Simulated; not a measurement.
# Magnetic state of CrWN2 from several starts

Does CrWN2 prefer parallel or opposed moments?

Calculated with an electronic-structure code; PBEsol with U = 3.5 eV on Cr d; plane-wave spin-polarised DFT, collinear, PAW, self-consistent single point; PAW set soft_1.

### Step 1. Set-up

Symmetry: R3m, No. 160, trigonal system. The conventional cell has a = 2.857 Å, b = 2.857 Å, c = 15.989 Å, α = 90.00°, β = 90.00°, γ = 120.00°. Nearest to Cr lie 6 N at 2.11 Å. W has 6 N at 2.13 to 2.14 Å nearest. N has 3 Cr at 2.11 Å and 3 W at 2.14 Å nearest. Nearest to N lie 3 Cr at 2.11 Å and 3 W at 2.13 Å. Farther neighbours and most contacts between anions are not listed.

Coordinates:

```cif
data_structure
_symmetry_space_group_name_H-M 'P 1'
_symmetry_Int_Tables_number 1
_cell_length_a 5.5790
_cell_length_b 5.5790
_cell_length_c 5.5790
_cell_angle_alpha 29.671
_cell_angle_beta 29.671
_cell_angle_gamma 29.671
_cell_volume 37.67
loop_
_atom_site_label
_atom_site_type_symbol
_atom_site_fract_x
_atom_site_fract_y
_atom_site_fract_z
_atom_site_occupancy
Cr1 Cr 0.83209 0.83209 0.83209 1
W2 W 0.99839 0.99839 0.99839 1
N3 N 0.41695 0.41695 0.41695 1
N4 N 0.24737 0.24737 0.24737 1
```

### Step 2. Run 1 (ferro +)

A self-consistent run from these starting moments shows which magnetic state they lead to.

All moments start parallel, the simplest order.

input.yaml

```yaml
crystal:
  lattice:
    - [1.4284568561, 0.8247199504, 5.3295469576]
    - [-1.4284568561, 0.8247199504, 5.3295469576]
    - [0.0, -1.6494399008, 5.3295469576]
  atoms:
    - { symbol: Cr, position: [0.832094, 0.832094, 0.832094], spin: 3.0 }
    - { symbol: W, position: [0.998388, 0.998388, 0.998388] }
    - { symbol: "N", position: [0.416951, 0.416951, 0.416951] }
    - { symbol: "N", position: [0.247368, 0.247368, 0.247368] }
magnetization:
  spin_polarized: true
kpoints:
  mp_grid: { grid: [12, 12, 12] }
hamiltonian:
  xc: pbesol
  hubbard:
    sites: [{ species: Cr, l: d, u_eff: 3.5 }]
    projectors: ortho-atomic
  pseudopotentials: { kind: paw, paw: { folder: soft_1 }, xc_functional: pbe }
scf:
  occupations: { method: fermi_dirac, width: 0.05 }
checkpoint:
  write: ground.run
  compress: false
  write_wavefunctions: false
  write_every: 100000
```

Started as:

```
dft run input.yaml --threads 4 --pin off --max-ram 8192MiB --backend cpu --events-out ev --progress --plain --runs-dir out
```

Numbers of over 12 decimals in the logs are rounded to 6 here.

The program printed:

```text
basis.fft_grid_basis auto: the FFT boxes are laid along the combinations [[1, 0, -1], [0, 1, -1], [0, 0, 1]] of the cell's own vectors, 2.857, 2.857 and 5.579 Å long. The dense box has 20×20×40 points. Along the cell's own vectors, as sized, it would have 40×40×40, 4.00 times as many. Of the 6 symmetry operations that the crystal satisfies within crystal.symmetry.tolerance (time reversal apart; of a slab, those that  [...]
Engine: dft, aarch64-unknown-linux-gnu
Pseudopotentials: kind: paw
Pseudopotential: Cr, paw, valence charge 14, recommended cutoff 420 eV (normal), soft_1/Cr.paw
Pseudopotential: W, paw, valence charge 14, recommended cutoff 420 eV (normal), soft_1/W.paw
Pseudopotential: N, paw, valence charge 5, recommended cutoff 420 eV (normal), soft_1/N.paw
Functional definition: PBEsol
  exchange = pbesol_x
  correlation = pbesol_c
Crystal: 4 atoms, lattice volume = 37.672 Å³
Basis set: ecut = 420 eV, 749 PW (Γ), FFT grids on a1−a3, a2−a3, a3
Bands: 25, of which v1, the nominal top of the filled ones, is band 19 counted from 1 (18 counted from 0)
Symmetry: 6 space group operations
Space group: R3m (ITA 160), of the structure as read, at distance tolerance 3.4e-5 Å
Magnetic group: BNS 160.65 (UNI 1295), of the structure as read, at distance tolerance 3.4e-5 Å
k-points: 189 of 1728 (time reversal used)
Non-local potential: Cr, projectors of the file, l = 0: 3, l = 1: 2, l = 2: 3, l = 3: 1
Non-local potential: W, projectors of the file, l = 0: 3, l = 1: 2, l = 2: 2, l = 3: 1
Non-local potential: N, projectors of the file, l = 0: 2, l = 1: 2, l = 2: 1
PAW form: soft (Blöchl's): semilocal exchange-correlation on the pseudo side does not see the compensation charge
PAW frozen core: Cr, regenerated for the run's functional, and the local potential with it (the file was generated under x = pbe(κ = 0.804, μ = 0.219515), c = pbe(β = 0.066725))
PAW frozen core: W, regenerated for the run's functional, and the local potential with it (the file was generated under x = pbe(κ = 0.804, μ = 0.219515), c = pbe(β = 0.066725))
PAW frozen core: N, regenerated for the run's functional, and the local potential with it (the file was generated under x = pbe(κ = 0.804, μ = 0.219515), c = pbe(β = 0.066725))
PAW one-centre angular grid: Cr, 590 points (default); XC on 64 Gauss nodes
PAW one-centre angular grid: W, 590 points (default); XC on 64 Gauss nodes
PAW one-centre angular grid: N, 110 points (default); XC on 64 Gauss nodes
Initial density: superposition of atomic densities (chi_scale 0.1, normalization cell, long waves kept (reshape's long-wave potential 0.35 eV rms))
Starting moments: Σ|m| = 3 μB on 1 of 4 sites
Initial wavefunctions: pseudopotential atomic-orbital guess
Functional: x = pbesol(κ = 0.804, μ = 0.123457), c = pbesol(β = 0.046)
SCF iter   1: F=—  HF=-14366.863293 eV  |F-HF|=—  |Δ(HF+E_count)|=         —  Δρ=1.26e-1 (↑1.26e-1 ↓8.01e-2)  dr2=3.96e1  dr2_m=5.31e-1  M=3.895 μB ∫|m|=3.967 μB  β_m=1.00  ethr=3.10e-3  ⟨swp⟩=5.3  Hψ=35679  notcnv=0
preconditioner: auto → Kerker (q_TF=auto, 2.732 Å⁻¹)  [metal: Δε(μ)=0.004 eV  Ē_g=10.352 eV  σ=0.050 eV  W_gap=0.02  n_scr=16 (ndim 8)  ℏωp=28.4 eV  f_vac=0.000  D(μ)=1.48/eV (n_scr^D=16)]
spin=Collinear: Kerker preconditioning applied to the charge; magnetization (m = ρ↑ − ρ↓) channel mixes plain (no charge-response kernel on spin).
SCF iter   2: F=—  HF=-14363.612385 eV  |F-HF|=—  |Δ(HF+E_count)|=    3.25e0  Δρ=4.21e-2 (↑3.94e-2 ↓4.21e-2)  dr2=6.22e0  dr2_m=6.35e-2  M=3.869 μB ∫|m|=3.947 μB  β_m=1.00  ethr=3.10e-3  ⟨swp⟩=2.9  Hψ=21076  notcnv=0  defer=249
SCF iter   3: F=—  HF=-14363.088251 eV  |F-HF|=—  |Δ(HF+E_count)|=   5.24e-1  Δρ=2.24e-2 (↑2.24e-2 ↓1.93e-2)  dr2=1.26e0  dr2_m=1.22e-2  M=3.849 μB ∫|m|=3.965 μB  β_m=0.30  ethr=3.10e-3  ⟨swp⟩=2.7  Hψ=16768  notcnv=0  defer=214
SCF iter   4: F=—  HF=-14363.025412 eV  |F-HF|=—  |Δ(HF+E_count)|=   6.28e-2  Δρ=1.69e-2 (↑1.69e-2 ↓9.58e-3)  dr2=2.02e-1  dr2_m=1.16e-2  M=3.798 μB ∫|m|=3.937 μB  β_m=0.30  ethr=3.10e-3  ⟨swp⟩=2.1  Hψ=14039  notcnv=0  defer=215
SCF iter   5: F=—  HF=-14363.048228 eV  |F-HF|=—  |Δ(HF+E_count)|=   2.28e-2  Δρ=5.84e-3 (↑4.69e-3 ↓5.84e-3)  dr2=2.15e-2  dr2_m=5.43e-3  M=3.795 μB ∫|m|=3.943 μB  β_m=1.00  ethr=5.32e-4  ⟨swp⟩=2.1  Hψ=16236  notcnv=0  defer=252
SCF iter   6: F=—  HF=-14363.084799 eV  |F-HF|=—  |Δ(HF+E_count)|=   3.66e-2  Δρ=3.84e-3 (↑3.84e-3 ↓2.87e-3)  dr2=1.44e-2  dr2_m=9.24e-4  M=3.768 μB ∫|m|=3.942 μB  β_m=0.30  ethr=5.66e-5  ⟨swp⟩=2.3  Hψ=15378  notcnv=0  defer=251
SCF iter   7: F=—  HF=-14363.103877 eV  |F-HF|=—  |Δ(HF+E_count)|=   1.91e-2  Δρ=5.00e-3 (↑5.00e-3 ↓2.22e-3)  dr2=2.52e-2  dr2_m=9.76e-4  M=3.797 μB ∫|m|=3.967 μB  β_m=1.00  ethr=3.78e-5  ⟨swp⟩=2.3  Hψ=16837  notcnv=0  defer=251
SCF iter   8: F=—  HF=-14363.109558 eV  |F-HF|=—  |Δ(HF+E_count)|=   5.68e-3  Δρ=1.45e-3 (↑1.43e-3 ↓1.45e-3)  dr2=1.60e-4  dr2_m=6.50e-4  M=3.763 μB ∫|m|=3.941 μB  β_m=0.30  ethr=3.78e-5  ⟨swp⟩=2.1  Hψ=13208  notcnv=0  defer=253
SCF iter   9: F=—  HF=-14363.116170 eV  |F-HF|=—  |Δ(HF+E_count)|=   6.61e-3  Δρ=1.60e-3 (↑1.60e-3 ↓1.18e-3)  dr2=2.61e-4  dr2_m=6.55e-4  M=3.752 μB ∫|m|=3.931 μB  β_m=0.30  ethr=4.21e-7  ⟨swp⟩=2.0  Hψ=16195  notcnv=0  defer=250
SCF iter  10: F=—  HF=-14363.119871 eV  |F-HF|=—  |Δ(HF+E_count)|=   3.70e-3  Δρ=1.71e-3 (↑1.71e-3 ↓9.70e-4)  dr2=5.16e-4  dr2_m=5.93e-4  M=3.743 μB ∫|m|=3.922 μB  β_m=0.30  ethr=4.21e-7  ⟨swp⟩=2.2  Hψ=14963  notcnv=0  defer=250
[...]
SCF iter  15: F=—  HF=-14363.125440 eV  |F-HF|=—  |Δ(HF+E_count)|=   5.62e-4  Δρ=2.62e-3 (↑2.62e-3 ↓7.25e-4)  dr2=5.42e-3  dr2_m=4.75e-4  M=3.701 μB ∫|m|=3.882 μB  β_m=0.30  ethr=4.21e-7  ⟨swp⟩=1.5  Hψ=10133  notcnv=0  defer=251
SCF iter  16: F=—  HF=-14363.126237 eV  |F-HF|=—  |Δ(HF+E_count)|=   7.98e-4  Δρ=3.34e-3 (↑3.34e-3 ↓1.11e-3)  dr2=1.03e-2  dr2_m=6.02e-4  M=3.691 μB ∫|m|=3.872 μB  β_m=0.30  ethr=4.21e-7  ⟨swp⟩=1.8  Hψ=11265  notcnv=0  defer=251
SCF iter  17: F=—  HF=-14363.125811 eV  |F-HF|=—  |Δ(HF+E_count)|=   4.27e-4  Δρ=2.46e-3 (↑2.46e-3 ↓9.77e-4)  dr2=6.32e-3  dr2_m=2.59e-4  M=3.690 μB ∫|m|=3.870 μB  β_m=0.30  ethr=4.21e-7  ⟨swp⟩=2.0  Hψ=14126  notcnv=0  defer=250
Mixer restart at iter 17: flushing history
spin-set hold released at iteration 17 (site moments' squared step at or under half its running peak, from the soft ceiling on): the magnetisation degrees of freedom join the quasi-Newton model from the next iteration; the mixer history was flushed
SCF iter  18: F=—  HF=-14363.125145 eV  |F-HF|=—  |Δ(HF+E_count)|=   6.65e-4  Δρ=6.76e-4 (↑6.76e-4 ↓4.97e-4)  dr2=9.67e-4  dr2_m=1.55e-5  M=3.698 μB ∫|m|=3.876 μB  β_m=0.36  ethr=4.21e-7  ⟨swp⟩=2.1  Hψ=17557  notcnv=0  defer=250
SCF iter  19: F=—  HF=-14363.125060 eV  |F-HF|=—  |Δ(HF+E_count)|=   8.56e-5  Δρ=3.20e-4 (↑3.20e-4 ↓2.52e-4)  dr2=1.14e-4  dr2_m=1.28e-5  M=3.700 μB ∫|m|=3.877 μB  β_m=0.61  ethr=4.21e-7  ⟨swp⟩=2.0  Hψ=12187  notcnv=0  defer=249
SCF iter  20: F=—  HF=-14363.125058 eV  |F-HF|=—  |Δ(HF+E_count)|=   1.95e-6  Δρ=1.08e-4 (↑1.08e-4 ↓7.24e-5)  dr2=6.05e-6  dr2_m=9.79e-7  M=3.700 μB ∫|m|=3.876 μB  β_m=0.80  ethr=3.01e-7  ⟨swp⟩=2.1  Hψ=14013  notcnv=0  defer=249
SCF iter  21: F=—  HF=-14363.125058 eV  |F-HF|=—  |Δ(HF+E_count)|=   3.14e-7  Δρ=2.83e-5 (↑2.83e-5 ↓1.35e-5)  dr2=5.90e-7  dr2_m=3.90e-8  M=3.700 μB ∫|m|=3.875 μB  β_m=0.76  ethr=1.59e-8  ⟨swp⟩=2.4  Hψ=15419  notcnv=0  defer=253
SCF iter  22: F=—  HF=-14363.125058 eV  |F-HF|=—  |Δ(HF+E_count)|=   1.07e-7  Δρ=1.65e-5 (↑1.65e-5 ↓6.94e-6)  dr2=2.74e-7  dr2_m=2.78e-8  M=3.700 μB ∫|m|=3.875 μB  β_m=0.87  ethr=1.55e-9  ⟨swp⟩=2.0  Hψ=13120  notcnv=0  defer=253
SCF iter  23: F=-14363.125058 eV  HF=-14363.125058 eV  |F-HF|=5.43e-8  |Δ(HF+E_count)|=   1.48e-8  Δρ=9.37e-6 (↑9.37e-6 ↓2.72e-6)  dr2=6.24e-8  dr2_m=6.65e-9  M=3.700 μB ∫|m|=3.875 μB  ethr=2.63e-10  ⟨swp⟩=1.0  Hψ=21114  notcnv=0
SCF 1 converged in 23 iterations: F = -14363.125058 eV  dr2 = 6.24e-8
  greatest PAW one-centre occupation: 1.000 electrons in one spin orbital (limit 2), on the Cr atom at site 0 (counted from 0), in its partial waves of l = 0
SCF converged after 23 iterations
Magnetization: 3.7002 μB (20.8501 up, 17.1499 down)
Absolute magnetization: 3.8748 μB (∫|ρ↑−ρ↓|, with the PAW one-centre terms)
Spin contamination: 0.0976 ħ² per cell (⟨S²⟩ above its minimum at these occupations)
Per-site moments (μB) at R_I (Å): [(2.921036, 0.868367), (0.122553, 0.878889), (-0.00632585, 0.868367), (-0.044974, 0.868904)]
Free energy (F): -14363.125058 eV
Harris-Foulkes:  -14363.125058 eV  (|F-HF|=5.43e-8)
Internal energy: -14363.113436 eV  (E = F + TS)
E sigma→0 (E₀):  -14363.119247 eV
Entropy (-TS):   -0.011622 eV (-2.905 meV/atom)
Fermi energy:    20.720082 eV
--- Per-component energies (eV) ---
  E_band       = -171.187477
  E_kinetic    = 986.264767
  E_local      = -1947.370539  (includes V_loc(G=0)·N_el)
  E_nonlocal   = 98.915627
  E_hartree    = 853.147036
  E_xc         = -499.495900
  E_vxc        = -529.142502  (∫ρ·V_xc dr)
  E_hubbard    = 1.905597  (on-site DFT+U / exact-exchange correction)
  E_vhub       = -4.595765  (the Hubbard potential's part of the band-sum identity)
  E_paw        = -9893.745824  (= ΣΔE_a)
  E_vpaw       = -481.562835  (= ΣTr[D̂ρ^β])
  E_aug_tail   = 0.002451  (compensation charges beyond the density's cutoff)
  E_ewald      = -3963.174708
  E_core_change = 0.438055  (= ΣΔE_core)
  E_smearing   = -0.011622  (= −TS)
  E_closure    = 0.000000  (closes the sum)
  Σ components = -14363.125058   (vs F -14363.125058, Δ=0.00e0)
Occupation matrices written to <dir>
```

It took 15 s on 4 threads of Arm Neoverse V2, shared host; peak memory 0.65 GiB.

Reading the cycles: dr2 is the Hartree energy of the density residual (eV), the measure of convergence; HF is the Harris–Foulkes estimate of the energy, which meets the free energy F at convergence.

Site moment by atom:

| atom | site moment (μB) |
| --- | --- |
| Cr1 | 2.92 |
| W2 | 0.12 |
| N3 | -0.01 |
| N4 | -0.04 |

The run ends ferromagnetic, with moments up to 2.92 μB.

### Step 3. Run 2 (antiferro q=(0,1/2,1/2) +−)

Wavevectors q are in fractions of the reciprocal vectors of the first cell as typed.

Now an order with opposed moments, at the same cutoff and smearing.

To compare like with like, the orbital state of the lowest run so far is carried over.

This order needs a doubled cell of 8 atoms.

input.yaml

```yaml
crystal:
  lattice:
    - [1.4284568561, 0.8247199504, 5.3295469576]
    - [-2.8569137122, 1.6494399008, 10.6590939152]
    - [-1.4284568561, -0.8247199504, 10.6590939152]
  atoms:
    - { symbol: Cr, position: [0.832094, 0.0, 0.832094], spin: 3.0 }
    - { symbol: Cr, position: [0.832094, 0.5, 0.832094], spin: -3.0 }
    - { symbol: W, position: [0.998388, 0.0, 0.998388] }
    - { symbol: W, position: [0.998388, 0.5, 0.998388] }
    - { symbol: "N", position: [0.416951, 0.0, 0.416951] }
    - { symbol: "N", position: [0.416951, 0.5, 0.416951] }
    - { symbol: "N", position: [0.247368, 0.0, 0.247368] }
    - { symbol: "N", position: [0.247368, 0.5, 0.247368] }
magnetization:
  spin_polarized: true
kpoints:
  mp_grid: { grid: [12, 6, 12] }
hamiltonian:
  xc: pbesol
  hubbard:
    occupation_matrices:
      a0_more:
        matrix:
          - [0.9702, 0.0, 0.0, 0.0, 0.0]
          - [0.0, 0.7139, 0.0, 0.0, -0.1741]
          - [0.0, 0.0, 0.7139, -0.1741, 0.0]
          - [0.0, 0.0, -0.1741, 0.8753, 0.0]
          - [0.0, -0.1741, 0.0, 0.0, 0.8753]
      a0_less:
        matrix:
          - [0.1224, 0.0, 0.0, 0.0, 0.0]
          - [0.0, 0.1522, 0.0, 0.0, 0.0577]
          - [0.0, 0.0, 0.1522, 0.0577, 0.0]
          - [0.0, 0.0, 0.0577, 0.1142, 0.0]
          - [0.0, 0.0577, 0.0, 0.0, 0.1142]
    sites:
      - { site: 0, l: d, u_eff: 3.5, starting_ns: [{ spin: up, occupation_matrix: a0_more }, { spin: down, occupation_matrix: a0_less }] }
      - { site: 1, l: d, u_eff: 3.5, starting_ns: [{ spin: up, occupation_matrix: a0_less }, { spin: down, occupation_matrix: a0_more }] }
    projectors: ortho-atomic
  pseudopotentials: { kind: paw, paw: { folder: soft_1 }, xc_functional: pbe }
scf:
  occupations: { method: fermi_dirac, width: 0.05 }
  lower_state_search: "off"
checkpoint:
  write: ground.run
  compress: false
  write_wavefunctions: false
  write_every: 100000
output:
  write_density: true
  write_potential: true
  elf: true
  volumetric_format: npy
```

The program printed:

```text
[...]
Crystal: 8 atoms, lattice volume = 75.343 Å³
Basis set: ecut = 420 eV, 1487 PW (Γ), FFT grids on a1, −2a1+a2, −a2+a3
Bands: 50, of which v1, the nominal top of the filled ones, is band 38 counted from 1 (37 counted from 0)
Symmetry: 2 space group operations
[...]
k-points: 260 of 864 (time reversal used)
[...]
Starting moments: Σ|m| = 6 μB on 2 of 8 sites
Starting magnetic order: antiferromagnet; a translation exchanges its spin sublattices: spin-degenerate at every k-point
[...]
SCF iter   1: F=—  HF=-28733.394347 eV  |F-HF|=—  |Δ(HF+E_count)|=         —  Δρ=9.49e-2 (↑9.49e-2 ↓9.49e-2)  dr2=6.03e1  dr2_m=9.81e-1  M=0.000 μB ∫|m|=7.598 μB  β_m=1.00  ethr=3.10e-3  ⟨swp⟩=5.9  Hψ=41881  notcnv=0  defer=190
[...]
SCF iter   9: F=—  HF=-28726.585799 eV  |F-HF|=—  |Δ(HF+E_count)|=   3.71e-3  Δρ=6.95e-4 (↑6.95e-4 ↓6.95e-4)  dr2=1.19e-4  dr2_m=2.84e-4  M=0.000 μB ∫|m|=7.223 μB  β_m=0.30  ethr=5.88e-7  ⟨swp⟩=2.0  Hψ=21821  notcnv=0  defer=948
[...]
spin-set hold released at iteration 9 (site moments contracting): the magnetisation degrees of freedom join the quasi-Newton model from the next iteration; the mixer history was flushed
SCF iter  10: F=—  HF=-28726.588140 eV  |F-HF|=—  |Δ(HF+E_count)|=   2.34e-3  Δρ=7.32e-4 (↑7.32e-4 ↓7.32e-4)  dr2=1.76e-4  dr2_m=2.84e-4  M=0.000 μB ∫|m|=7.220 μB  β_m=0.55  ethr=1.57e-7  ⟨swp⟩=2.0  Hψ=21293  notcnv=0  defer=948
[...]
SCF iter  16: F=-28726.594297 eV  HF=-28726.594297 eV  |F-HF|=2.18e-8  |Δ(HF+E_count)|=   3.55e-8  Δρ=4.18e-6 (↑4.18e-6 ↓4.18e-6)  dr2=3.72e-8  dr2_m=2.47e-9  M=0.000 μB ∫|m|=7.199 μB  ethr=1.32e-10  ⟨swp⟩=7.9  Hψ=48428  notcnv=0
SCF 1 converged in 16 iterations: F = -28726.594297 eV  dr2 = 3.72e-8
[...]
SCF converged after 16 iterations
Magnetization: 0.0000 μB (38.0000 up, 38.0000 down)
Absolute magnetization: 7.2100 μB (∫|ρ↑−ρ↓|, with the PAW one-centre terms)
[...]
Per-site moments (μB) at R_I (Å): [(2.845035, 0.868367), (-2.845035, 0.868367), (0.017798, 0.878889), (-0.017798, 0.878889), (0.014404, 0.868367), (-0.014404, 0.868367), (0.013417, 0.868904), (-0.013417, 0.868904)]
Free energy (F): -28726.594297 eV
[...]
Internal energy: -28726.575804 eV  (E = F + TS)
E sigma→0 (E₀):  -28726.585050 eV
Entropy (-TS):   -0.018493 eV (-2.312 meV/atom)
Fermi energy:    20.587174 eV
[...]
--- Specified on-site occupations, and those of the state reported ---
  electrons in the specified blocks: 9.6076 specified, 9.6221 found
  site 0 (l=d) ↑: largest change of an orbital's occupation 0.1006; electrons 4.1486 specified, 4.0975 found; spectral distance 0.1333
  site 1 (l=d) ↓: largest change of an orbital's occupation 0.1006; electrons 4.1486 specified, 4.0975 found; spectral distance 0.1333
[...]
--- Band table (eV; the first three rows and the last of 520) ---
  k-point 0 ↑: bands = [... 34 lower, 17.6147, 18.0188, 19.6528, 20.0164, 20.3815, 21.7191, 21.7570, 22.0009, ... 8 higher]
  k-point 1 ↑: bands = [... 34 lower, 17.5982, 17.9989, 19.5832, 20.0813, 20.4003, 21.5565, 21.7661, 22.1108, ... 8 higher]
  k-point 2 ↑: bands = [... 34 lower, 17.5093, 18.0097, 19.1915, 19.8742, 20.6680, 21.4064, 21.8943, 22.0623, ... 8 higher]
  k-point 259 ↓: bands = [... 34 lower, 17.3940, 17.7250, 19.1471, 19.6903, 21.0958, 21.1030, 21.3864, 22.1504, ... 8 higher]
Occupation matrices written to <dir>
```

Elapsed: 43 s, on 4 threads; peak memory 1.5 GiB.

Site moment by atom:

```csv
atom,site moment (μB)
Cr1,2.85
Cr2,-2.85
W3,0.02
W4,-0.02
N5,0.01
N6,-0.01
N7,0.01
N8,-0.01
```

The run ends antiferromagnetic, with moments up to 2.85 μB, 43.0 meV an atom below the first run in free energy.

### Step 4. Order 3, typed as antiferro q=(1/2,1/2,1/2) +−

A self-consistent run from these starting moments shows which magnetic state they lead to.

To compare like with like, the orbital state of the lowest run so far is carried over.

The cell is doubled to 8 atoms to hold this order.

This run holds the same structure in another cell (a 5.579 → 11.158 Å, b 11.158 → 10.786 Å, α 14.8 → 15.2°, β 26.0 → 14.8°, γ 29.7 → 14.8°).

input.yaml

```yaml
crystal:
  lattice:
    - [2.8569137122, 1.6494399008, 10.6590939152]
    - [0.0, 1.6494399008, 10.6590939152]
    - [1.4284568561, -0.8247199504, 10.6590939152]
  atoms:
    - { symbol: Cr, position: [0.583953, 0.832094, 0.832094], spin: 3.0 }
    - { symbol: Cr, position: [0.083953, 0.832094, 0.832094], spin: -3.0 }
    - { symbol: W, position: [0.500806, 0.998388, 0.998388] }
    - { symbol: W, position: [0.000806, 0.998388, 0.998388] }
    - { symbol: "N", position: [0.7915245, 0.416951, 0.416951] }
    - { symbol: "N", position: [0.2915245, 0.416951, 0.416951] }
    - { symbol: "N", position: [0.876316, 0.247368, 0.247368] }
    - { symbol: "N", position: [0.376316, 0.247368, 0.247368] }
magnetization:
  spin_polarized: true
kpoints:
  mp_grid: { grid: [6, 12, 12] }
hamiltonian:
  xc: pbesol
  hubbard:
    occupation_matrices:
      a0_more:
        matrix:
          - [0.9539, -0.0014, -0.0008, 0.0043, 0.0075]
          - [-0.0014, 0.7469, 0.0509, 0.0371, -0.153]
          - [-0.0008, 0.0509, 0.6881, -0.1958, 0.0371]
          - [0.0043, 0.0371, -0.1958, 0.8349, 0.0336]
          - [0.0075, -0.153, 0.0371, 0.0336, 0.8737]
      a0_less:
        matrix:
          - [0.1269, 0.0034, 0.002, 0.0026, 0.0045]
          - [0.0034, 0.1691, -0.0041, 0.0028, 0.0619]
          - [0.002, -0.0041, 0.1739, 0.0587, 0.0028]
          - [0.0026, 0.0028, 0.0587, 0.1215, 0.0005]
          - [0.0045, 0.0619, 0.0028, 0.0005, 0.1221]
    sites:
      - { site: 0, l: d, u_eff: 3.5, starting_ns: [{ spin: up, occupation_matrix: a0_more }, { spin: down, occupation_matrix: a0_less }] }
      - { site: 1, l: d, u_eff: 3.5, starting_ns: [{ spin: up, occupation_matrix: a0_less }, { spin: down, occupation_matrix: a0_more }] }
    projectors: ortho-atomic
  pseudopotentials: { kind: paw, paw: { folder: soft_1 }, xc_functional: pbe }
scf:
  occupations: { method: fermi_dirac, width: 0.05 }
  lower_state_search: "off"
checkpoint:
  write: ground.run
  compress: false
  write_wavefunctions: false
  write_every: 100000
```

The program printed:

```text
[...]
Free energy (F): -28726.249266 eV
[...]
Internal energy: -28726.230407 eV  (E = F + TS)
E sigma→0 (E₀):  -28726.239837 eV
Entropy (-TS):   -0.018859 eV (-2.357 meV/atom)
Fermi energy:    20.760515 eV
[...]
--- Specified on-site occupations, and those of the state reported ---
  electrons in the specified blocks: 9.6220 specified, 9.6248 found
[...]
Occupation matrices written to <dir>
[key lines of the parts left out:]
SCF converged after 18 iterations
Magnetization: -0.0000 μB (38.0000 up, 38.0000 down)
```

Wall time 2.1 min (4 threads); peak memory 2.7 GiB.

Site moment by atom:

| atom | site moment (μB) |
| --- | --- |
| Cr1 | 2.96 |
| Cr2 | -2.96 |
| W3 | -0.01 |
| W4 | 0.01 |
| N5 | 0.02 |
| N6 | -0.02 |
| N7 | -0.04 |
| N8 | 0.04 |

The run ends antiferromagnetic, with moments up to 2.96 μB, 0.106 meV an atom above the first run in free energy.

[end of part 1 of 2]

[Logs and program files are shortened in this print: banners, set-up blocks, solver, clock and traceback lines can be left out without a mark of their own.]

[Logs are printed without paths, hosts, clocks, repeated set-up lines and the standing remarks that a program may print on its own settings, such as how far it seeks lower states.]

[Hosts, paths, dates, database ids (printed as entryN), source tags and the programs' standing remarks are cut or masked in the printed files.]

[Where a cell is said to come from a database of computed structures, the database is the Materials Project.]
